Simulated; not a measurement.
## Lattice dynamics of CsI (Pm-3m)

Wanted: phonon frequencies of CsI (Pm-3m) and what follows from them.

Main program and level: unnamed code; DFT PBEsol, scalar-relativistic, plane waves, PAW.

## Step 1: The structure

The structure is cubic, space group Pm-3m (No. 221). Conventional cell: a = 4.567 Å, b = 4.567 Å, c = 4.567 Å, α = 90.00°, β = 90.00°, γ = 90.00°. Cs has 8 I at 3.95 Å nearest. I has 8 Cs at 3.95 Å nearest. Farther neighbours and most contacts between anions are not listed.

## Step 2: Bringing the structure to rest

Harmonic phonons are second derivatives at a point where the forces vanish, and they are wanted at zero stress, so atoms and cell are relaxed first.

Contents of input.yaml:

```yaml
crystal:
  lattice:
    - [4.5667, 0.0, 0.0]
    - [0.0, 4.5667, 0.0]
    - [0.0, 0.0, 4.5667]
  atoms:
    - { symbol: Cs, position: [0.0, 0.0, 0.0] }
    - { symbol: I, position: [0.5, 0.5, 0.5] }
kpoints:
  mp_grid: { grid: [6, 6, 6] }
hamiltonian:
  xc: pbesol
scf:
  occupations: { method: gaussian, width: 0.02 }
output:
  forces: true
  stress: true
  eigenvalues: true
  write_density: true
  write_potential: true
  elf: true
  volumetric_format: npy
relax:
  adjacent_minimum: "off"
  f_tol: 0.005
  max_steps: 80
  cell: { stress_tol: 0.05 }
```

Launch:

```bash
$ dft run input.yaml --threads 4 --pin off --max-ram 7168MiB --backend cpu --events-out ev --progress --plain --runs-dir out
```

Numbers of over 12 decimals in the logs are rounded to 6 here.

The program printed:

```text
Engine: dft, aarch64-unknown-linux-gnu
Pseudopotentials: kind: paw
Pseudopotential: Cs, paw, valence charge 9, recommended cutoff 420 eV (normal), Cs.paw
Pseudopotential: I, paw, valence charge 17, recommended cutoff 420 eV (normal), I.paw
Functional definition: PBEsol
  exchange = pbesol_x
  correlation = pbesol_c
Crystal: 2 atoms, lattice volume = 95.237 Å³
Basis set: ecut = 420 eV, 1863 PW (Γ), exchange–correlation on 64×64×64 points (8 copies of the dense FFT grid, shifted against one another)
Bands: 17, of which v1, the nominal top of the filled ones, is band 13 counted from 1 (12 counted from 0)
Symmetry: 48 space group operations
Space group: Pm-3m (ITA 221), of the structure as read, at distance tolerance 4.6e-5 Å
k-points: 20 of 216
Non-local potential: Cs, projectors of the file, l = 0: 3, l = 1: 2, l = 2: 2, l = 3: 2
Non-local potential: I, projectors of the file, l = 0: 2, l = 1: 2, l = 2: 2, l = 3: 2
PAW form: soft (Blöchl's): semilocal exchange-correlation on the pseudo side does not see the compensation charge
PAW frozen core: Cs, regenerated for the run's functional, and the local potential with it (the file was generated under x = pbe(κ = 0.804, μ = 0.219515), c = pbe(β = 0.066725))
PAW frozen core: I, regenerated for the run's functional, and the local potential with it (the file was generated under x = pbe(κ = 0.804, μ = 0.219515), c = pbe(β = 0.066725))
PAW one-centre angular grid: Cs, 194 points (default); XC on 64 Gauss nodes
PAW one-centre angular grid: I, 590 points (default); XC on 64 Gauss nodes
Initial density: superposition of atomic densities (neutral atoms: chi_scale 0, normalization atom), corrected by the library's trained network
Initial wavefunctions: pseudopotential atomic-orbital guess
Functional: x = pbesol(κ = 0.804, μ = 0.123457), c = pbesol(β = 0.046)
SCF iter   1: F=—  HF=-13021.166754 eV  |F-HF|=—  |Δ(HF+E_count)|=         —  Δρ=1.64e-3  dr2=3.29e-3  ethr=1.77e-3  ⟨swp⟩=9.2  Hψ=2050  notcnv=0
preconditioner: auto → Resta (q_TF=auto, 2.197 Å⁻¹)  ε∞=2.8  [insulator: Δε(μ)=3.706 eV  Ē_g=10.760 eV  σ=0.020 eV  W_gap=1.00  n_scr=18 (ndim 8)  ℏωp=14.2 eV  f_vac=0.025  D(μ)=0.00/eV (n_scr^D=0)  ε∞_Penn≈2.8]
SCF iter   2: F=—  HF=-13021.166892 eV  |F-HF|=—  |Δ(HF+E_count)|=   1.38e-4  Δρ=8.46e-4  dr2=7.19e-4  ethr=1.27e-5  ⟨swp⟩=3.1  Hψ=803  notcnv=0
SCF iter   3: F=—  HF=-13021.167334 eV  |F-HF|=—  |Δ(HF+E_count)|=   4.42e-4  Δρ=2.42e-4  dr2=6.77e-5  ethr=2.76e-6  ⟨swp⟩=2.0  Hψ=479  notcnv=0
SCF iter   4: F=—  HF=-13021.167410 eV  |F-HF|=—  |Δ(HF+E_count)|=   7.61e-5  Δρ=3.35e-5  dr2=9.64e-7  ethr=2.60e-7  ⟨swp⟩=2.0  Hψ=487  notcnv=0
iter 5 did not close the SCF: its close was put off for the readings that it lacked (scf_convergence_deferred on its scf_iter line)
SCF iter   5: F=-13021.167412 eV  HF=-13021.167412 eV  |F-HF|=6.90e-8  |Δ(HF+E_count)|=   1.61e-6  Δρ=4.93e-6  dr2=2.41e-8  ethr=3.71e-9  ⟨swp⟩=2.5  Hψ=545  notcnv=0
SCF iter   6: F=-13021.167412 eV  HF=-13021.167412 eV  |F-HF|=1.54e-9  |Δ(HF+E_count)|=   7.55e-8  Δρ=7.56e-7  dr2=6.59e-10  ethr=9.25e-11  ⟨swp⟩=7.7  Hψ=2406  notcnv=0
SCF 1 converged in 6 iterations: F = -13021.167412 eV  dr2 = 6.59e-10
  greatest PAW one-centre occupation: 0.999 electrons in one spin orbital (limit 2), on the I atom at site 1 (counted from 0), in its partial waves of l = 2
relax step   1: F+E_penalty+E_count = -13021.16741201 eV  Δ(F+E_penalty+E_count) = +0.000e0 eV  max|allowed force component| = 2.406e-29 eV/Å  Δτ_max = 0.0000 Å  P = -0.455 GPa  Ω = 95.237 Å³  (6 SCF iters, dr2 threshold 1.00e-7 eV, accepted)
Crystal: 2 atoms, lattice volume = 94.020 Å³
Basis set: ecut = 420 eV, 1839 PW (Γ), exchange–correlation on 64×64×64 points (8 copies of the dense FFT grid, shifted against one another)
Initial density: handed on by an earlier stage of this run
Initial wavefunctions: those handed on with the density
iter 1 solved again at ethr=1.05e-6 eV; its pass at ethr=3.10e-3 eV (dr2=2.72e-4 eV) is discarded
SCF iter   1: F=—  HF=-13021.170562 eV  |F-HF|=—  |Δ(HF+E_count)|=         —  Δρ=3.58e-4  dr2=3.61e-4  ethr=1.05e-6  ⟨swp⟩=2.8  Hψ=2379  notcnv=0
preconditioner: auto → Resta (q_TF=auto, 2.202 Å⁻¹)  ε∞=2.8  [insulator: Δε(μ)=3.738 eV  Ē_g=10.775 eV  σ=0.020 eV  W_gap=1.00  n_scr=18 (ndim 8)  ℏωp=14.3 eV  f_vac=0.014  D(μ)=0.00/eV (n_scr^D=0)  ε∞_Penn≈2.8]
SCF iter   2: F=—  HF=-13021.170438 eV  |F-HF|=—  |Δ(HF+E_count)|=   1.24e-4  Δρ=1.40e-4  dr2=5.65e-5  ethr=1.05e-6  ⟨swp⟩=2.0  Hψ=418  notcnv=0
SCF iter   3: F=—  HF=-13021.170420 eV  |F-HF|=—  |Δ(HF+E_count)|=   1.79e-5  Δρ=4.38e-5  dr2=2.97e-6  ethr=2.17e-7  ⟨swp⟩=2.6  Hψ=500  notcnv=0
SCF iter   4: F=—  HF=-13021.170420 eV  |F-HF|=—  |Δ(HF+E_count)|=   3.16e-7  Δρ=1.67e-5  dr2=3.82e-7  ethr=1.14e-8  ⟨swp⟩=2.6  Hψ=561  notcnv=0
SCF iter   5: F=-13021.170420 eV  HF=-13021.170420 eV  |F-HF|=7.26e-9  |Δ(HF+E_count)|=   5.72e-9  Δρ=2.33e-6  dr2=4.60e-9  ethr=7.69e-10  ⟨swp⟩=10.5  Hψ=2607  notcnv=0
SCF 2 converged in 5 iterations: F = -13021.170420 eV  dr2 = 4.60e-9
relax step   2: F+E_penalty+E_count = -13021.17041956 eV  Δ(F+E_penalty+E_count) = -3.008e-3 eV  max|allowed force component| = 5.769e-30 eV/Å  Δτ_max = 0.0000 Å  P = -0.317 GPa  Ω = 94.020 Å³  energy of the carried Pulay correction = +6.757e-5 eV  (5 SCF iters, dr2 threshold 2.00e-7 eV, accepted)
Crystal: 2 atoms, lattice volume = 91.327 Å³
Basis set: ecut = 420 eV, 1791 PW (Γ), exchange–correlation on 64×64×64 points (8 copies of the dense FFT grid, shifted against one another)
iter 1 solved again at ethr=6.49e-6 eV; its pass at ethr=3.10e-3 eV (dr2=1.69e-3 eV) is discarded
SCF iter   1: F=—  HF=-13021.173754 eV  |F-HF|=—  |Δ(HF+E_count)|=         —  Δρ=7.97e-4  dr2=1.72e-3  ethr=6.49e-6  ⟨swp⟩=2.2  Hψ=2583  notcnv=0
preconditioner: auto → Resta (q_TF=auto, 2.213 Å⁻¹)  ε∞=2.8  [insulator: Δε(μ)=3.814 eV  Ē_g=10.812 eV  σ=0.020 eV  W_gap=1.00  n_scr=18 (ndim 8)  ℏωp=14.5 eV  f_vac=0.005  D(μ)=0.00/eV (n_scr^D=0)  ε∞_Penn≈2.8]
SCF iter   2: F=—  HF=-13021.173166 eV  |F-HF|=—  |Δ(HF+E_count)|=   5.88e-4  Δρ=3.18e-4  dr2=2.80e-4  ethr=6.49e-6  ⟨swp⟩=2.0  Hψ=473  notcnv=0
SCF iter   3: F=—  HF=-13021.173056 eV  |F-HF|=—  |Δ(HF+E_count)|=   1.10e-4  Δρ=9.52e-5  dr2=1.29e-5  ethr=1.08e-6  ⟨swp⟩=2.1  Hψ=425  notcnv=0
SCF iter   4: F=—  HF=-13021.173060 eV  |F-HF|=—  |Δ(HF+E_count)|=   4.16e-6  Δρ=3.10e-5  dr2=1.21e-6  ethr=4.96e-8  ⟨swp⟩=2.4  Hψ=472  notcnv=0
SCF iter   5: F=-13021.173060 eV  HF=-13021.173060 eV  |F-HF|=2.33e-8  |Δ(HF+E_count)|=   9.58e-8  Δρ=3.92e-6  dr2=1.17e-8  ethr=7.69e-10  ⟨swp⟩=10.8  Hψ=2650  notcnv=0
SCF 3 converged in 5 iterations: F = -13021.173060 eV  dr2 = 1.17e-8
relax step   3: F+E_penalty+E_count = -13021.17306035 eV  Δ(F+E_penalty+E_count) = -2.641e-3 eV  max|allowed force component| = 3.123e-30 eV/Å  Δτ_max = 0.0000 Å  P = +0.032 GPa  Ω = 91.327 Å³  energy of the carried Pulay correction = +2.201e-4 eV  (5 SCF iters, dr2 threshold 2.00e-7 eV, accepted)
Initial wavefunctions: pseudopotential atomic-orbital guess (no wavefunctions were taken with the density)
iter 1 solved again at ethr=1.69e-6 eV; its pass at ethr=3.10e-3 eV (dr2=4.38e-4 eV) is discarded
SCF iter   1: F=—  HF=-13021.172823 eV  |F-HF|=—  |Δ(HF+E_count)|=         —  Δρ=2.21e-5  dr2=9.21e-8  ethr=1.69e-6  ⟨swp⟩=2.6  Hψ=2787  notcnv=0
eigensolver tolerance schedule: the retry pair's looser diagonalisation over-reported the residual by 4760.77 of it (diagonalisation noise at an unbounded share of the residual, at the tolerance the schedule requests for it); recorded, not acted on — ethr = c·dr2/N_el stays at c = 1.0e-1
preconditioner: auto → Resta (q_TF=auto, 2.213 Å⁻¹)  ε∞=2.8  [insulator: Δε(μ)=3.854 eV  Ē_g=10.825 eV  σ=0.020 eV  W_gap=1.00  n_scr=18 (ndim 8)  ℏωp=14.5 eV  f_vac=0.006  D(μ)=0.00/eV (n_scr^D=0)  ε∞_Penn≈2.8]
SCF iter   2: F=—  HF=-13021.172829 eV  |F-HF|=—  |Δ(HF+E_count)|=   6.20e-6  Δρ=1.09e-5  dr2=2.62e-8  ethr=3.54e-10  ⟨swp⟩=3.0  Hψ=760  notcnv=0
SCF iter   3: F=—  HF=-13021.172829 eV  |F-HF|=—  |Δ(HF+E_count)|=   2.43e-8  Δρ=2.16e-6  dr2=2.20e-9  ethr=1.01e-10  ⟨swp⟩=2.5  Hψ=585  notcnv=0
SCF iter   4: F=—  HF=-13021.172829 eV  |F-HF|=—  |Δ(HF+E_count)|=   1.72e-9  Δρ=6.98e-7  dr2=4.65e-10  ethr=8.46e-12  ⟨swp⟩=1.9  Hψ=384  notcnv=0
SCF iter   5: F=-13021.172829 eV  HF=-13021.172829 eV  |F-HF|=1.27e-11  |Δ(HF+E_count)|=  2.24e-10  Δρ=1.05e-7  dr2=1.08e-11  ethr=1.00e-12  ⟨swp⟩=5.8  Hψ=1963  notcnv=0
SCF 4 converged in 5 iterations: F = -13021.172829 eV  dr2 = 1.08e-11
relax step   4: F+E_penalty+E_count = -13021.17282877 eV  Δ(F+E_penalty+E_count) = +2.316e-4 eV  max|allowed force component| = 2.695e-30 eV/Å  Δτ_max = 0.0000 Å  P = +0.032 GPa  Ω = 91.327 Å³  stress off target by 3.24e-2 GPa  SCF on the basis re-selected at this cell (its energy is not comparable with the rows above)  (5 SCF iters)
basis re-selected at this cell: Δ(F+E_penalty+E_count) = +2.316e-4 eV, ΔP = +0.001 GPa vs the last step (what re-selecting the basis moved, of the pressure what is left beyond the Pulay correction that the steps carried, after the strain that the cell walked since its last selection, with what the two solves' SCF thresholds leave and, on support functions, any second-order correction that the steps lacked; it is no m [...]
SCF converged after 5 iterations
Free energy (F): -13021.172829 eV
Harris-Foulkes:  -13021.172829 eV  (|F-HF|=1.27e-11)
Internal energy: -13021.172829 eV  (E = F + TS)
E sigma→0 (E₀):  -13021.172829 eV
Fermi energy:    6.179208 eV
--- Per-component energies (eV) ---
  E_band       = -427.244019
  E_kinetic    = 332.301779
  E_local      = -2402.865553  (includes V_loc(G=0)·N_el)
  E_nonlocal   = -57.070411
  E_hartree    = 1197.955956
  E_xc         = -300.509466
  E_vxc        = -255.465058  (∫ρ·V_xc dr)
  E_paw        = -9720.814142  (= ΣΔE_a)
  E_vpaw       = -440.056711  (= ΣTr[D̂ρ^β])
  E_aug_tail   = 0.000011  (compensation charges beyond the density's cutoff)
  E_ewald      = -2070.727306
  E_core_change = 0.556302  (= ΣΔE_core)
  E_smearing   = -0.000000  (= −TS)
  E_closure    = 0.000000  (closes the sum)
  Σ components = -13021.172829   (vs F -13021.172829, Δ=0.00e0)
--- Forces (eV/Å), atoms counted from 1 ---
  atom   1  Cs     0.00000000    -0.00000000     0.00000000
  atom   2  I      0.00000000    -0.00000000    -0.00000000
  max |Σ_I F_I| component: 5.13e-30 eV/Å
--- Stress (GPa, compression-positive) ---
        0.032436      -0.000000      -0.000000
        0.000000       0.032436       0.000000
       -0.000000       0.000000       0.032436
  P = ⅓ Tr σ = 0.0324 GPa (0.324 kbar)
--- Band table (eV; the first three rows and the last of 20) ---
  k-point 0: bands = [... 9 lower, -2.7175, 4.1736, 4.1736, 4.1736, 8.1061, 8.2805, 8.2805, 12.1102]
  k-point 1: bands = [... 9 lower, -2.6982, 3.6500, 4.1285, 4.1285, 8.4522, 8.6797, 8.9774, 12.0002]
  k-point 2: bands = [... 9 lower, -2.6590, 2.8754, 4.0350, 4.0350, 8.9305, 9.8980, 10.3814, 11.6318]
  k-point 19: bands = [... 9 lower, -3.0067, 2.8188, 2.8188, 2.8188, 11.4602, 11.4602, 11.4602, 12.2779]
--- Relaxed structure (3 steps of the walk, 3 accepted, 1 SCFs on fresh bases) ---
  F+E_penalty+E_count = -13021.17282877 eV   max|allowed force component| = 2.695e-30 eV/Å   (the final SCF, on the basis selected at the relaxed cell)
  cell:  # Å, volume = 91.3271 Å³
    - [4.503324, 0, 0]
    - [0, 4.503324, 0.0]
    - [0, 0.0, 4.503324]
  atoms:
    - { symbol: Cs, position: [0, 0, 0] }
    - { symbol: I, position: [0.5, 0.5, 0.5] }
```

It took 2.3 s on 4 threads of Arm Neoverse V2, shared host; peak memory 0.4 GiB.

The steps of the relaxation:

| step | energy less that of the first step (eV) | largest force component (eV/Å) | pressure (GPa) | volume (Å³) |
| --- | --- | --- | --- | --- |
| 1 | 0.0000 | 0.0000 | -0.45 | 95.24 |
| 2 | -0.0030 | 0.0000 | -0.32 | 94.02 |
| 3 | -0.0056 | 0.0000 | 0.03 | 91.33 |
| 4* | -0.0054 | 0.0000 | 0.03 | 91.33 |

Relaxation steps marked * repeat the geometry before them on a plane-wave basis chosen anew for their cell, so energy and pressure can jump there.

The run keeps the 48 symmetry operations that it works with, so distortions that break them were not tested.

| conventional cell, symmetrised | before | after | change |
| --- | --- | --- | --- |
| a (Å) | 4.567 | 4.503 | -1.4 % |
| b (Å) | 4.567 | 4.503 | -1.4 % |
| c (Å) | 4.567 | 4.503 | -1.4 % |
| volume (Å³/atom) | 47.62 | 45.66 | -4.1 % |

The relaxed structure:

```cif
data_structure
_symmetry_space_group_name_H-M 'P 1'
_symmetry_Int_Tables_number 1
_cell_length_a 4.5033
_cell_length_b 4.5033
_cell_length_c 4.5033
_cell_angle_alpha 90.000
_cell_angle_beta 90.000
_cell_angle_gamma 90.000
_cell_volume 91.33
loop_
_atom_site_label
_atom_site_type_symbol
_atom_site_fract_x
_atom_site_fract_y
_atom_site_fract_z
_atom_site_occupancy
Cs1 Cs 0.00000 0.00000 0.00000 1
I2 I 0.50000 0.50000 0.50000 1
```

This step gave:

```yaml
pressure: 0.03244 GPa
gap_on_the_k_mesh: 3.854 eV
volume_per_atom: 45.66 Å³
direct_gap_on_mesh: 3.932 eV
```

ELF in the ac plane at fractional y = 0.500, with atoms of I within 0.2 Å of it. It is the smooth field of the valence electrons, not physical close to the nuclei.

Ten even steps from '0' (0.01) to '9' (0.76), each cell a mean:
```
00000111110000
00014566653100
00158999997410
01589998999730
02799877789951
03898743579961
03898534378961
03898633479961
02799865789951
01599988899840
00379999998510
00035788875100
00001233321000
00000000000000
```
Columns run along a (4.5 Å), rows up along c (4.5 Å). Atoms in or near the plane, at fractional coordinates: I at (0.50, 0.50).

Electrostatic potential energy in the ac plane at fractional y = 0.500, with atoms of I within 0.2 Å of it. With pseudopotentials it is smooth inside the atoms' cores, unlike the true potential.

Ten even steps from '0' (-12 eV) to '9' (10 eV), each cell a mean:
```
99999999999999
99999999999999
99999888899999
99998532468999
99985000026999
99971067404899
99960399702899
99961189603899
99973013005899
99987310158999
99998766789999
99999999999999
99999999999999
99999999999999
```
Columns run along a (4.5 Å; values clipped at the 3rd and 97th percentile), rows up along c (4.5 Å). Atoms in or near the plane, at fractional coordinates: I at (0.50, 0.50).

Valence density in the ac plane at fractional y = 0.500, with atoms of I within 0.2 Å of it. It is the smooth field of the valence electrons, not physical close to the nuclei.

Values in e/Å³, 14 rows by 14 columns, each cell a mean:
```
 0  0  0  0  0  0  0  0  0  0  0  0  0  0
 0  0  0  0  0  0  0  0  0  0  0  0  0  0
 0  0  0  0  0  0  0  0  0  0  0  0  0  0
 0  0  0  0  0  0  1  1  1  0  0  0  0  0
 0  0  0  0  0  1  2  2  1  1  0  0  0  0
 0  0  0  0  1  2  8 10  5  1  1  0  0  0
 0  0  0  0  1  4 14 17 10  2  1  0  0  0
 0  0  0  0  1  3 11 14  8  2  1  0  0  0
 0  0  0  0  1  1  3  4  2  1  0  0  0  0
 0  0  0  0  0  1  1  1  1  0  0  0  0  0
 0  0  0  0  0  0  0  0  0  0  0  0  0  0
 0  0  0  0  0  0  0  0  0  0  0  0  0  0
 0  0  0  0  0  0  0  0  0  0  0  0  0  0
 0  0  0  0  0  0  0  0  0  0  0  0  0  0
```
Columns run along a (4.5 Å), rows up along c (4.5 Å). Atoms in or near the plane, at fractional coordinates: I at (0.50, 0.50).

In this step the volume went from 47.62 to 45.66 Å³/atom.

## Step 3: Tight relaxation

Phonons need a cell at rest on their own settings, so the relaxation is repeated with tight tolerances on forces and stress, using the mesh and the filling of the phonon run that follows.

input.yaml, the sections that differ from step 2:

```yaml
crystal:
  lattice:
    - [4.5033241225, 0.0, 0.0]
    - [0.0, 4.5033241225, 0.0]
    - [0.0, 0.0, 4.5033241225]
  atoms:
    - { symbol: Cs, position: [0.0, 0.0, 0.0] }
    - { symbol: I, position: [0.5, 0.5, 0.5] }
scf:
  occupations: { method: fixed }
relax:
  adjacent_minimum: "off"
  f_tol: 0.001
  max_steps: 60
  cell: { stress_tol: 0.01 }
# kpoints, hamiltonian, output: as in step 2
```

The program printed:

```text
[...]
Crystal: 2 atoms, lattice volume = 91.327 Å³
Basis set: ecut = 420 eV, 1791 PW (Γ), exchange–correlation on 64×64×64 points (8 copies of the dense FFT grid, shifted against one another)
Bands: 17, of which v1, the nominal top of the filled ones, is band 13 counted from 1 (12 counted from 0)
Symmetry: 48 space group operations
[...]
k-points: 20 of 216
[...]
k-point 19: bands = [... 9 lower, -3.0317, 2.8016, 2.8016, 2.8016, 11.4279, 11.4279, 11.4279, 12.2418]
--- Relaxed structure (3 steps of the walk, 3 accepted, 1 SCFs on fresh bases) ---
[...]
cell:  # Å, volume = 91.5569 Å³
    - [4.507099, 0, 0]
    - [0, 4.507099, 0.0]
    - [0, 0.0, 4.507099]
  atoms:
    - { symbol: Cs, position: [0, 0, 0] }
    - { symbol: I, position: [0.5, 0.5, 0.5] }
[key lines of the parts left out:]
SCF converged after 7 iterations
Free energy (F): -13021.172855 eV
Fermi energy:    4.228311 eV
P = ⅓ Tr σ = 0.0000 GPa (0.000 kbar)
```

The job ended after 2.2 s (4 threads; peak memory 0.39 GiB; 7.4 s of CPU time).

Little changed from the start: no atom moved by 0.005 Å and no cell edge by 0.1 %.

This step gave:

```yaml
pressure: 1.70e-5 GPa
gap_on_the_k_mesh: 3.845 eV
volume_per_atom: 45.78 Å³
direct_gap_on_mesh: 3.924 eV
```

Electrostatic potential energy in the ac plane at fractional y = 0.000, with atoms of Cs within 0.2 Å of it. With pseudopotentials it is smooth inside the atoms' cores, unlike the true potential.

Ten even steps from '0' (-20 eV) to '9' (10 eV), each cell a mean:
```
10037899986101
00158999987300
12478999998631
66789999999876
88899999999988
99999999999999
99999999999999
99999999999999
88999999999998
77889999999887
34688999998753
00268999987410
00047899986200
10037899986101
```
Columns run along a (4.5 Å; values clipped at the 3rd and 97th percentile), rows up along c (4.5 Å). Atoms in or near the plane, at fractional coordinates: Cs at (0.00, 0.00).

ELF in the ac plane at fractional y = 0.000, with atoms of Cs within 0.2 Å of it. It is the smooth field of the valence electrons, not physical close to the nuclei.

Ten even steps from '_' (0.01) to '@' (0.89), each cell a mean:
```
..==@@@@##::______==%%@@%%::
##%%@@@@++..______::##@@@@%%
@@@@@@##::________..==%%@@@@
@@%%**::____________..==##%%
++==::________________..::==
____________________________
____________________________
____________________________
--::____________________..::
%%##==..______________::++##
@@@@%%++..__________::##@@@@
%%@@@@%%==________::**@@@@@@
--**@@@@##::______==%%@@%%==
__--%%@@%%--______++@@@@##..
```
Columns run along a (4.5 Å), rows up along c (4.5 Å). Atoms in or near the plane, at fractional coordinates: Cs at (0.00, 0.00).

Valence density in the ac plane at fractional y = 0.000, with atoms of Cs within 0.2 Å of it. It is the smooth field of the valence electrons, not physical close to the nuclei.

Values in e/Å³, 14 rows by 14 columns, each cell a mean:
```
0.4 0.8 1.1 0.6 0.2 0.1 0.0 0.0 0.0 0.1 0.3 0.8 1.1 0.6
1.0 1.1 0.9 0.4 0.1 0.0 0.0 0.0 0.0 0.1 0.2 0.6 1.0 1.1
0.9 0.8 0.5 0.2 0.1 0.0 0.0 0.0 0.0 0.0 0.1 0.3 0.6 0.8
0.3 0.3 0.2 0.1 0.0 0.0 0.0 0.0 0.0 0.0 0.1 0.1 0.2 0.3
0.1 0.1 0.1 0.0 0.0 0.0 0.0 0.0 0.0 0.0 0.0 0.0 0.1 0.1
0.0 0.0 0.0 0.0 0.0 0.0 0.0 0.0 0.0 0.0 0.0 0.0 0.0 0.0
0.0 0.0 0.0 0.0 0.0 0.0 0.0 0.0 0.0 0.0 0.0 0.0 0.0 0.0
0.0 0.0 0.0 0.0 0.0 0.0 0.0 0.0 0.0 0.0 0.0 0.0 0.0 0.0
0.1 0.1 0.0 0.0 0.0 0.0 0.0 0.0 0.0 0.0 0.0 0.0 0.0 0.1
0.2 0.2 0.1 0.1 0.0 0.0 0.0 0.0 0.0 0.0 0.0 0.1 0.1 0.2
0.7 0.5 0.3 0.1 0.1 0.0 0.0 0.0 0.0 0.0 0.1 0.2 0.4 0.6
1.1 1.0 0.7 0.3 0.1 0.0 0.0 0.0 0.0 0.1 0.2 0.5 0.9 1.1
0.6 1.0 1.0 0.5 0.2 0.1 0.0 0.0 0.0 0.1 0.3 0.8 1.1 0.8
0.1 0.6 1.1 0.7 0.2 0.1 0.0 0.0 0.0 0.1 0.3 0.9 1.0 0.4
```
Columns run along a (4.5 Å), rows up along c (4.5 Å). Atoms in or near the plane, at fractional coordinates: Cs at (0.00, 0.00).

The forces vanish by symmetry and the pressure is 0.000 GPa, within the tolerances set. The cell now holds 45.78 Å³/atom.

[end of part 1 of 2]

[Logs are printed without paths, hosts, clocks, repeated set-up lines and the standing remarks that a program may print on its own settings, such as how far it seeks lower states.]

[Hosts, paths, dates, database ids (printed as entryN), source tags and the programs' standing remarks are cut or masked in the printed files.]
